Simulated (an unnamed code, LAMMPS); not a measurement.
# An extra electron or hole in a frame of ionic liquid triethylsulfonium TFSI- with water from 300 K (120 atoms)

Does an extra electron or hole in a frame of ionic liquid triethylsulfonium TFSI- with water from 300 K (120 atoms) stay spread out, or do the atoms trap it?

Method: Kohn-Sham DFT, PBE+D3(BJ), PAW (set soft_2), plane waves, in the unnamed code.

## 1. The starting structure

The cell holds 120 atoms: 24 C, 9 S, 51 H, 3 N, 15 O and 18 F. Its edges and angles: a = 11.473 Å, b = 11.473 Å, c = 11.473 Å, α = 90.0°, β = 90.0°, γ = 90.0°. 3 triethylsulfonium, 3 TFSI-, 3 H2O placed at random, at 1.38 g/cm³; overlaps pushed apart, then 10 ps at 700 K with MMFF94 bonds, angles, torsions, charges and radii (Halgren, J. Comput. Chem. 17, 490 (1996)) in harmonic and 12-6 forms; SPC/E water (Berendsen, Grigera and Straatsma, J. Phys. Chem. 91, 6269 (1987)); charges of ions scaled by 0.8. Snapshot after 30 ps at 300 K and fixed volume.

Limits known from the start: The network of contacts between molecules at the start is that of the classical potential that made the cell, and needn't be the one that DFT or experiment would give. Only the Γ point is sampled, in a cell whose shortest periodic width is 11 Å. The liquid is relaxed first, so the results are those of a frozen frame at zero temperature.

## 2. Single point at the start

A single point comes first, to see the forces before anything moves.

input.yaml

```yaml
crystal:
  lattice:
    - [11.4726, 0.0, 0.0]
    - [0.0, 11.4726, 0.0]
    - [0.0, 0.0, 11.4726]
  atoms:
    - { symbol: C, position: [0.37338, 0.1622, 0.71539] }
    - { symbol: C, position: [0.24719, 0.12624, 0.74485] }
    - { symbol: S, position: [0.25307, 0.97179, 0.78134] }
    - { symbol: C, position: [0.09562, 0.95965, 0.80866] }
    - { symbol: C, position: [0.06083, 0.00993, 0.92693] }
    - { symbol: C, position: [0.24247, 0.92502, 0.62857] }
    - { symbol: C, position: [0.27849, 0.79454, 0.62822] }
    - { symbol: H, position: [0.43381, 0.14762, 0.78857] }
    - { symbol: H, position: [0.40066, 0.12237, 0.6312] }
    - { symbol: H, position: [0.36701, 0.26134, 0.70978] }
    - { symbol: H, position: [0.20954, 0.1736, 0.80982] }
    - { symbol: H, position: [0.18873, 0.13756, 0.67116] }
    - { symbol: H, position: [0.04468, 0.00615, 0.73871] }
    - { symbol: H, position: [0.08133, 0.87054, 0.803] }
    - { symbol: H, position: [0.06553, 0.10605, 0.92184] }
    - { symbol: H, position: [0.12296, 0.98647, 0.99741] }
    - { symbol: H, position: [0.97157, 0.99185, 0.95063] }
    - { symbol: H, position: [0.15338, 0.93403, 0.59008] }
    - { symbol: H, position: [0.31325, 0.96747, 0.5852] }
    - { symbol: H, position: [0.37224, 0.78926, 0.66502] }
    - { symbol: H, position: [0.26688, 0.76363, 0.53158] }
    - { symbol: H, position: [0.22691, 0.7384, 0.68521] }
    - { symbol: C, position: [0.44102, 0.73828, 0.36478] }
    - { symbol: C, position: [0.50592, 0.80146, 0.27292] }
    - { symbol: S, position: [0.41535, 0.80285, 0.1352] }
    - { symbol: C, position: [0.43266, 0.65064, 0.10561] }
    - { symbol: C, position: [0.37894, 0.62505, 0.98299] }
    - { symbol: C, position: [0.53457, 0.84891, 0.03475] }
    - { symbol: C, position: [0.47966, 0.90944, 0.92963] }
    - { symbol: H, position: [0.43346, 0.64615, 0.34655] }
    - { symbol: H, position: [0.35315, 0.77449, 0.35607] }
    - { symbol: H, position: [0.48846, 0.74654, 0.44708] }
    - { symbol: H, position: [0.5876, 0.76048, 0.2537] }
    - { symbol: H, position: [0.51768, 0.88628, 0.29969] }
    - { symbol: H, position: [0.38185, 0.60443, 0.16853] }
    - { symbol: H, position: [0.52204, 0.62465, 0.12455] }
    - { symbol: H, position: [0.37641, 0.53477, 0.96603] }
    - { symbol: H, position: [0.29264, 0.66126, 0.97345] }
    - { symbol: H, position: [0.44502, 0.66894, 0.92311] }
    - { symbol: H, position: [0.59027, 0.91051, 0.07662] }
    - { symbol: H, position: [0.58591, 0.77341, 0.01597] }
    - { symbol: H, position: [0.42655, 0.84581, 0.8782] }
    - { symbol: H, position: [0.54222, 0.94089, 0.86419] }
    - { symbol: H, position: [0.41722, 0.97632, 0.95569] }
    - { symbol: C, position: [0.26016, 0.45413, 0.49036] }
    - { symbol: C, position: [0.24461, 0.4167, 0.36215] }
    - { symbol: S, position: [0.23953, 0.26209, 0.34273] }
    - { symbol: C, position: [0.22574, 0.27015, 0.19025] }
    - { symbol: C, position: [0.33663, 0.2225, 0.13057] }
    - { symbol: C, position: [0.07743, 0.25486, 0.37317] }
    - { symbol: C, position: [0.04776, 0.12735, 0.37291] }
    - { symbol: H, position: [0.27646, 0.54931, 0.50097] }
    - { symbol: H, position: [0.1813, 0.44418, 0.53046] }
    - { symbol: H, position: [0.32147, 0.39661, 0.53794] }
    - { symbol: H, position: [0.17852, 0.45705, 0.31194] }
    - { symbol: H, position: [0.32161, 0.44656, 0.31501] }
    - { symbol: H, position: [0.15569, 0.21704, 0.16284] }
    - { symbol: H, position: [0.21427, 0.35829, 0.16521] }
    - { symbol: H, position: [0.3513, 0.12662, 0.14727] }
    - { symbol: H, position: [0.33315, 0.2337, 0.04385] }
    - { symbol: H, position: [0.40812, 0.27598, 0.16663] }
    - { symbol: H, position: [0.06293, 0.29707, 0.45493] }
    - { symbol: H, position: [0.03032, 0.30973, 0.30433] }
    - { symbol: H, position: [0.95256, 0.12586, 0.39162] }
    - { symbol: H, position: [0.08816, 0.07361, 0.43968] }
    - { symbol: H, position: [0.05692, 0.08447, 0.29211] }
    - { symbol: "N", position: [0.91694, 0.68742, 0.31678] }
    - { symbol: S, position: [0.04825, 0.68102, 0.28767] }
    - { symbol: O, position: [0.08238, 0.60375, 0.19387] }
    - { symbol: O, position: [0.12651, 0.68152, 0.3836] }
    - { symbol: C, position: [0.05908, 0.81985, 0.21324] }
    - { symbol: F, position: [0.13215, 0.88979, 0.26993] }
    - { symbol: F, position: [0.95802, 0.87457, 0.2034] }
    - { symbol: F, position: [0.09511, 0.81459, 0.10266] }
    - { symbol: S, position: [0.8847, 0.76158, 0.42866] }
    - { symbol: O, position: [0.95736, 0.86527, 0.4358] }
    - { symbol: O, position: [0.76115, 0.77799, 0.45018] }
    - { symbol: C, position: [0.93943, 0.6782, 0.5516] }
    [... 36 atom lines left out ...]
    - { symbol: O, position: [0.61286, 0.16256, 0.90943] }
    - { symbol: H, position: [0.68715, 0.11766, 0.90153] }
    - { symbol: H, position: [0.63065, 0.24782, 0.91272] }
    - { symbol: O, position: [0.71816, 0.92303, 0.65014] }
    - { symbol: H, position: [0.71481, 0.86798, 0.58264] }
    - { symbol: H, position: [0.74248, 0.00191, 0.62212] }
kpoints:
  mp_grid: { grid: [1, 1, 1] }
hamiltonian:
  xc: pbe
  dispersion: d3bj
scf:
  occupations: { method: fermi_dirac, width: 0.05 }
output:
  forces: true
```

Run with:

```
dft run input.yaml --threads 4 --pin off --max-ram 12288MiB --backend cpu --events-out ev --progress --plain --runs-dir out
```

Numbers of over 12 decimals in the logs are rounded to 6 here.

Log:

```text
Engine: dft, x86_64-unknown-linux-gnu
Pseudopotentials: kind: paw
Pseudopotential: C, paw, valence charge 4, recommended cutoff 420 eV (normal), C.paw
Pseudopotential: S, paw, valence charge 6, recommended cutoff 420 eV (normal), S.paw
Pseudopotential: H, paw, valence charge 1, recommended cutoff 420 eV (normal), H.paw
Pseudopotential: N, paw, valence charge 5, recommended cutoff 420 eV (normal), N.paw
Pseudopotential: O, paw, valence charge 6, recommended cutoff 420 eV (normal), O.paw
Pseudopotential: F, paw, valence charge 7, recommended cutoff 420 eV (normal), F.paw
Functional definition: PBE
  parameter kappa = 0.804
  parameter beta = 0.066725
  exchange = pbe_x(kappa = kappa, mu = beta*pi^2/3)
  correlation = pbe_c(beta = beta)
Crystal: 120 atoms, lattice volume = 1510.030 Å³
Basis set: ecut = 420 eV, 29423 PW (Γ), exchange–correlation on 160×160×160 points (8 copies of the dense FFT grid, shifted against one another)
Bands: 336, of which v1, the nominal top of the filled ones, is band 216 counted from 1 (215 counted from 0)
Symmetry: 1 space group operations
Space group: P1 (ITA 1), of the structure as read, at distance tolerance 1.1e-4 Å
k-points: 1
Non-local potential: C, projectors of the file, l = 0: 2, l = 1: 2, l = 2: 1
Non-local potential: S, projectors of the file, l = 0: 2, l = 1: 2, l = 2: 2
Non-local potential: H, projectors of the file, l = 0: 2, l = 1: 1
Non-local potential: N, projectors of the file, l = 0: 2, l = 1: 2, l = 2: 1
Non-local potential: O, projectors of the file, l = 0: 2, l = 1: 2, l = 2: 1
Non-local potential: F, projectors of the file, l = 0: 2, l = 1: 2, l = 2: 1
PAW form: soft (Blöchl's): semilocal exchange-correlation on the pseudo side does not see the compensation charge
PAW one-centre angular grid: C, 110 points (default); XC on 64 Gauss nodes
PAW one-centre angular grid: S, 110 points (default); XC on 64 Gauss nodes
PAW one-centre angular grid: H, 110 points (default); XC on 64 Gauss nodes
PAW one-centre angular grid: N, 110 points (default); XC on 64 Gauss nodes
PAW one-centre angular grid: O, 110 points (default); XC on 64 Gauss nodes
PAW one-centre angular grid: F, 110 points (default); XC on 64 Gauss nodes
Initial density: superposition of atomic densities (neutral atoms: chi_scale 0, normalization atom), corrected by the library's trained network
Initial wavefunctions: pseudopotential atomic-orbital guess
Functional: x = pbe(κ = 0.804, μ = 0.219515), c = pbe(β = 0.066725)
SCF iter   1: F=—  HF=-39150.907446 eV  |F-HF|=—  |Δ(HF+E_count)|=         —  Δρ=5.97e-3  dr2=9.28e-1  ethr=1.77e-3  ⟨swp⟩=6.0  Hψ=1583  notcnv=0  defer=49
preconditioner: auto → Resta (q_TF=auto, 2.215 Å⁻¹)  ε∞=2.6  [insulator: Δε(μ)=3.967 eV  Ē_g=15.242 eV  σ=0.050 eV  W_gap=1.00  n_scr=256 (ndim 8)  ℏωp=19.0 eV  f_vac=0.308  D(μ)=0.00/eV (n_scr^D=0)  ε∞_Penn≈2.6]
SCF iter   2: F=—  HF=-39150.645380 eV  |F-HF|=—  |Δ(HF+E_count)|=   2.62e-1  Δρ=3.09e-3  dr2=1.86e-1  ethr=2.15e-4  ⟨swp⟩=2.0  Hψ=576  notcnv=0  defer=114
SCF iter   3: F=—  HF=-39150.615566 eV  |F-HF|=—  |Δ(HF+E_count)|=   2.98e-2  Δρ=1.47e-3  dr2=5.58e-2  ethr=4.30e-5  ⟨swp⟩=2.0  Hψ=421  notcnv=0  defer=28
automatic band count: iteration 3 solves 250 bands in place of 336: the levels show a gap, and the empty bands left out lie too high to hold charge; the band table lists the bands solved (type scf.n_extra_bands for more)
SCF iter   4: F=—  HF=-39150.601554 eV  |F-HF|=—  |Δ(HF+E_count)|=   1.40e-2  Δρ=5.93e-4  dr2=8.45e-3  ethr=1.29e-5  ⟨swp⟩=2.0  Hψ=409  notcnv=0  defer=28
SCF iter   5: F=—  HF=-39150.599392 eV  |F-HF|=—  |Δ(HF+E_count)|=   2.16e-3  Δρ=3.75e-4  dr2=2.37e-3  ethr=1.96e-6  ⟨swp⟩=2.0  Hψ=485  notcnv=0  defer=28
SCF iter   6: F=—  HF=-39150.598849 eV  |F-HF|=—  |Δ(HF+E_count)|=   5.43e-4  Δρ=1.31e-4  dr2=3.01e-4  ethr=5.50e-7  ⟨swp⟩=2.0  Hψ=420  notcnv=0  defer=28
SCF iter   7: F=—  HF=-39150.598815 eV  |F-HF|=—  |Δ(HF+E_count)|=   3.45e-5  Δρ=5.15e-5  dr2=4.33e-5  ethr=6.97e-8  ⟨swp⟩=2.0  Hψ=418  notcnv=0  defer=28
SCF iter   8: F=—  HF=-39150.598711 eV  |F-HF|=—  |Δ(HF+E_count)|=   1.03e-4  Δρ=2.96e-5  dr2=1.23e-5  ethr=1.00e-8  ⟨swp⟩=3.0  Hψ=428  notcnv=0  defer=28
SCF iter   9: F=—  HF=-39150.598710 eV  |F-HF|=—  |Δ(HF+E_count)|=   1.35e-6  Δρ=8.10e-6  dr2=9.61e-7  ethr=2.84e-9  ⟨swp⟩=2.0  Hψ=419  notcnv=0  defer=28
SCF iter  10: F=—  HF=-39150.598710 eV  |F-HF|=—  |Δ(HF+E_count)|=   2.51e-7  Δρ=4.00e-6  dr2=2.30e-7  ethr=2.23e-10  ⟨swp⟩=2.0  Hψ=433  notcnv=0  defer=28
SCF iter  11: F=-39150.598710 eV  HF=-39150.598710 eV  |F-HF|=9.90e-9  |Δ(HF+E_count)|=   4.28e-9  Δρ=1.33e-6  dr2=2.76e-8  ethr=2.31e-11  ⟨swp⟩=5.0  Hψ=881  notcnv=0
SCF 1 converged in 11 iterations: F = -39150.598710 eV  dr2 = 2.76e-8
  greatest PAW one-centre occupation: 0.935 electrons in one spin orbital (limit 2), on the F atom at site 95 (counted from 0), in its partial waves of l = 0
SCF converged after 11 iterations
Free energy (F): -39150.598710 eV
Harris-Foulkes:  -39150.598710 eV  (|F-HF|=9.90e-9)
Internal energy: -39150.598710 eV  (E = F + TS)
E sigma→0 (E₀):  -39150.598710 eV
Fermi energy:    1.361578 eV
--- Per-component energies (eV) ---
  E_band       = -3878.655636
  E_kinetic    = 10647.980427
  E_local      = -45392.193032  (includes V_loc(G=0)·N_el)
  E_nonlocal   = 3154.725677
  E_hartree    = 18010.352602
  E_xc         = -5200.297075
  E_vxc        = -6277.946721  (∫ρ·V_xc dr)
  E_paw        = -14181.728601  (= ΣΔE_a)
  E_vpaw       = -2031.929716  (= ΣTr[D̂ρ^β])
  E_aug_tail   = 0.005360  (compensation charges beyond the density's cutoff)
  E_ewald      = -6182.877887
  E_disp       = -6.566181  (pairwise vdW)
  E_smearing   = -0.000000  (= −TS)
  E_closure    = -0.000000  (closes the sum)
  Σ components = -39150.598710   (vs F -39150.598710, Δ=0.00e0)
--- Forces (eV/Å), atoms counted from 1 ---
  atom   1  C     -0.99526947     1.66394853     0.09102917
  atom   2  C      2.65211154    -1.14982787    -1.94145901
  atom   3  S     -2.50701808     1.31243955    -1.48083576
  atom   4  C     -0.62771851     1.76740486     0.63920024
  atom   5  C      1.44395677     1.13198069    -0.02949246
  atom   6  C      0.08182025    -2.53106589     0.57318779
  atom   7  C      1.06992093    -0.02713156    -1.04962117
  atom   8  H      0.12354848    -0.27570655    -0.31655237
  atom   9  H      0.20310464     0.48084155     0.66537921
  atom  10  H      0.46123142    -1.12997294    -0.43969386
  atom  11  H     -0.94998903     1.41043631     2.67849586
  atom  12  H     -0.12447281    -0.35595514    -0.36968233
  atom  13  H      0.79182148    -0.50358400     0.36290575
  atom  14  H     -0.62886926    -2.23936209    -0.13766921
[...]
atom 119  H      0.34574054     0.99596035     0.63070685
  atom 120  H     -0.43412786    -1.12653512     0.02520558
  max |Σ_I F_I| component: 5.99e-5 eV/Å
```

Elapsed: 13 s, on 4 threads of Intel Xeon at 2.80GHz (Skylake/Cascade Lake), shared host; peak memory 1.8 GiB; 43 s of CPU time.

The column dr2 measures how far the density is from self-consistency, as an energy; F and HF (Harris–Foulkes) agree once it is small.

The r.m.s. force at the start is 1.0 eV/Å.

(Continued in part 2 of 5.)

[Logs are printed without paths, hosts, clocks, repeated set-up lines and the standing remarks that a program may print on its own settings, such as how far it seeks lower states.]

[Hosts, paths, dates, database ids (printed as entryN), source tags and the programs' standing remarks are cut or masked in the printed files.]

[The MMFF94 radii named for the starting cell were scaled by 0.96; in molecules described by MMFF94, hydrogen bound to N, O or S took a small fixed 12-6 site in their place.]
